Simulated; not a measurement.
# Lattice dynamics of InAs (Fm-3m), part 3 of 3

Wanted: phonon frequencies of InAs (Fm-3m) and what follows from them.

DFT PBEsol, scalar-relativistic, plane waves, PAW; PAW set soft_1.

So far. Step 3 (Relaxing to small forces for the phonons): The forces vanish by symmetry and the pressure is 0.000 GPa, within the tolerances set. The cell now holds 22.57 Å³/atom. Step 4 (Modes at Γ): Before it was imposed, the acoustic sum rule was missed by 1.3e-5 eV/Å². Small misses are needed for a sound result but don't prove that mesh and cutoff are converged. The lowest optical mode is real, 123 cm⁻¹. The relaxed cell has a = 5.652 Å (conventional setting).

### 5. The dispersion (continued)

Phonopy on the run's constants, 17x17x17 mesh, Gaussian sigma 2.0 cm-1. Interpolated from a 4×4×4 q mesh. Table of partial phonon density of states by wavenumber; read off at these points; values in 1/cm⁻¹/cell:

```
wavenumber (cm⁻¹)       As       In
             -5.0        0        0
              0.0   4.9e-5   6.9e-5
              5.0        0        0
             10.0   1.1e-4   1.7e-4
             15.0   3.4e-4   5.3e-4
             20.0   6.9e-4  0.00103
             25.0  0.00217  0.00361
             30.0  0.00496  0.00857
             35.0  0.00777   0.0141
             40.0  0.00912   0.0146
             45.0   0.0119   0.0200
             50.0   0.0129   0.0175
             55.0   0.0182   0.0246
             60.0   0.0224   0.0309
             65.0   0.0249   0.0261
             70.0   0.0371   0.0258
             75.0   0.0210   0.0202
             80.0   0.0172   0.0201
             85.0   0.0187   0.0282
             90.0   0.0131   0.0282
             95.0   0.0188   0.0463
             95.7   0.0188   0.0469
            100.0   0.0167   0.0350
            105.0   0.0135   0.0288
            110.0   0.0160   0.0370
            114.3   0.0196   0.0389
            115.0   0.0190   0.0377
            120.0   0.0206   0.0237
            125.0   0.0279   0.0248
            130.0   0.0270   0.0147
            135.0   0.0286   0.0119
            140.0   0.0375   0.0135
            145.0   0.0551   0.0151
            146.6   0.0567   0.0147
            150.0   0.0360  0.00943
            155.0   0.0210  0.00584
            160.0   0.0170  0.00483
            165.0   0.0117  0.00325
            170.0   0.0101  0.00277
            175.0  0.00139   3.8e-4
            180.0   1.5e-6        0
```

Second derivatives of the energy by pair, one row for each kind of neighbour of each atom listed. Each entry sums the pair over the periodic images of the supercell that the q mesh stands for, and in a polar crystal it holds the long-range dipole part too. Force constants by pair, by row:

```
atom  neighbour  distance (Å)  third of the trace (eV/Å²)  along the pair's line (eV/Å²)
 In1     itself             0                       4.012                              –
 In1         As         2.826                     -0.3717                         -1.349
 In1         In         3.997                     -0.0681                        -0.3259
 In1         As         4.895                      0.0083                         0.0603
 In1         In         5.652                     -0.1478                        -0.4496
 In1         As         6.319                     -0.0027                         0.0547
 In1         In         6.922                     7.00e-4                         -0.007
 As2     itself             0                       3.636                              –
 As2         In         2.826                     -0.3717                         -1.349
 As2         As         3.997                     -0.2076                        -0.6892
 As2         In         4.895                      0.0083                         0.0603
 As2         As         5.652                      0.1319                         0.3781
 As2         In         6.319                     -0.0027                         0.0547
 As2         As         6.922                      0.0348                         0.0554
```

Harmonic thermodynamic functions per atom, from the density of states. Interpolated from a 4×4×4 q mesh. Thermodynamic functions, by row:

```
T (K)  F_vib (meV/atom)  S (J/mol-atom/K)  C_V (J/mol-atom/K)
    0             18.61                 0                   0
   50             17.24             8.017               13.38
  100              9.81             20.11               20.76
  200            -19.89             35.74               23.77
  300            -62.33             45.53               24.41
  400            -113.3             52.59               24.64
  500            -170.8              58.1               24.75
  600            -233.4             62.61               24.81
  700            -300.4             66.44               24.84
  800              -371             69.76               24.87
  900            -444.8             72.69               24.88
 1000            -521.5             75.31               24.89
```

Harmonic mean-square displacement, third of the trace. Interpolated from a 4×4×4 q mesh. Mean square displacements, by row:

```
T (K)  In1 U_eq (Å²)  As2 U_eq (Å²)
    0        0.00189        0.00249
  100         0.0046        0.00545
  300         0.0129        0.01497
  600        0.02562        0.02967
```

Symmetry leaves 8 wavevectors to solve. The lowest mode among them, the acoustic zeros apart, lies at q = (0, 0.25, 0.25) and is real, 29.8 cm⁻¹.

### 6. Another isotope

An isotope changes the mass and not the force constants, so no new electronic calculation is needed; the shifts show which modes move this element.

The same force constants with the mass of In changed from 114.818 to 112.904 u (phonopy, no LO-TO term). Both lists are sorted by frequency; levels can cross, so a row need not hold one and the same mode. Modes under 3 cm⁻¹ are left out. Isotope shifts, by row:

```
          q  rank  natural mass (cm⁻¹)  changed mass (cm⁻¹)
      0 0 0     4                122.9                123.3
      0 0 0     5                122.9                123.3
      0 0 0     6                122.9                123.3
   0 0 0.25     1                52.43                52.58
   0 0 0.25     2                52.43                52.58
   0 0 0.25     3                87.96                88.51
   0 0 0.25     4                95.29                95.83
   0 0 0.25     5                95.29                95.83
   0 0 0.25     6                  141                141.3
   0 0 -0.5     1                71.67                71.67
   0 0 -0.5     2                71.67                71.67
   0 0 -0.5     3                96.61                97.42
   0 0 -0.5     4                96.61                97.42
   0 0 -0.5     5                130.4                131.5
   0 0 -0.5     6                144.5                144.5
0 0.25 0.25     1                29.77                29.93
0 0.25 0.25     2                29.77                29.93
0 0.25 0.25     3                90.55                90.56
0 0.25 0.25     4                109.7                110.6
0 0.25 0.25     5                131.3                131.7
0 0.25 0.25     6                131.3                131.7
```

A mode of this element alone would shift by +0.84 %. The highest zone-centre frequency without the field goes from 122.9 to 123.3 cm⁻¹ (+0.3 %). The product of the frequency ratios over all optical modes at Γ is 1.010; the product rule, (m/m′)^(3k/2) (M′/M)^(3/2) with k = 1 such atoms and M the mass of the cell, gives 1.010.

### 7. Outcome

- space group after relaxation (within 0.01 Å): Fm-3m
- volume per atom: 22.6 Å³
- electronic character: no gap on this mesh
- highest optical mode at the zone centre (no LO-TO term): 123 cm⁻¹
- lowest optical zone-centre mode: 123 cm⁻¹
- lowest mode on the q mesh (acoustic modes at Γ apart): 29.8 cm⁻¹
- highest frequency on the path or at a solved wavevector: 172 cm⁻¹
- zero-point energy per atom: 18.6 meV
- heat capacity at 300 K: 24.4 J/(mol atoms K)
- vibrational entropy at 300 K: 45.5 J/(mol atoms K)
- Debye temperature (second moment): 198 K
- imaginary modes on the 4×4×4 q mesh: none

**Reading.** The structure is a minimum as far as tested: no mode is imaginary at the 8 irreducible wavevectors of the 4×4×4 mesh, and the softest away from the acoustic zeros lies at 30 cm⁻¹. The optical modes at Γ form one degenerate level at 123 cm⁻¹. With no gap, or one that is small against the smearing, the frequencies hang on the k mesh and the smearing, most of all near Kohn anomalies. The PAW files were made for PBE and serve the other functionals too. These are harmonic frequencies at zero temperature: anharmonic shifts, linewidths and thermal expansion are left out.

Measured cost of this study's runs, whether or not they are used above (PBEsol, InAs, 2 atoms, cutoff 420 eV), all on 4 threads of Arm Neoverse V2, shared host:

| run | k-mesh | q-mesh | runs | wall time |
| --- | --- | --- | --- | --- |
| SCF | 6×6×6 | – | 1 | 0.41 s |
| cell relaxation | 12×12×12 | – | 2 | 3.2 to 4.3 s each |
| DFPT phonons | 12×12×12 | – | 1 | 8.9 s |
| DFPT phonons | 12×12×12 | 4×4×4 | 3 | 4.5 to 4.6 min each |
| SCF | 12×12×12 | – | 2 | 0.87 to 0.88 s each |

[Logs are printed without paths, hosts, clocks, repeated set-up lines and the standing remarks that a program may print on its own settings, such as how far it seeks lower states.]

[Hosts, paths, dates, database ids (printed as entryN), source tags and the programs' standing remarks are cut or masked in the printed files.]
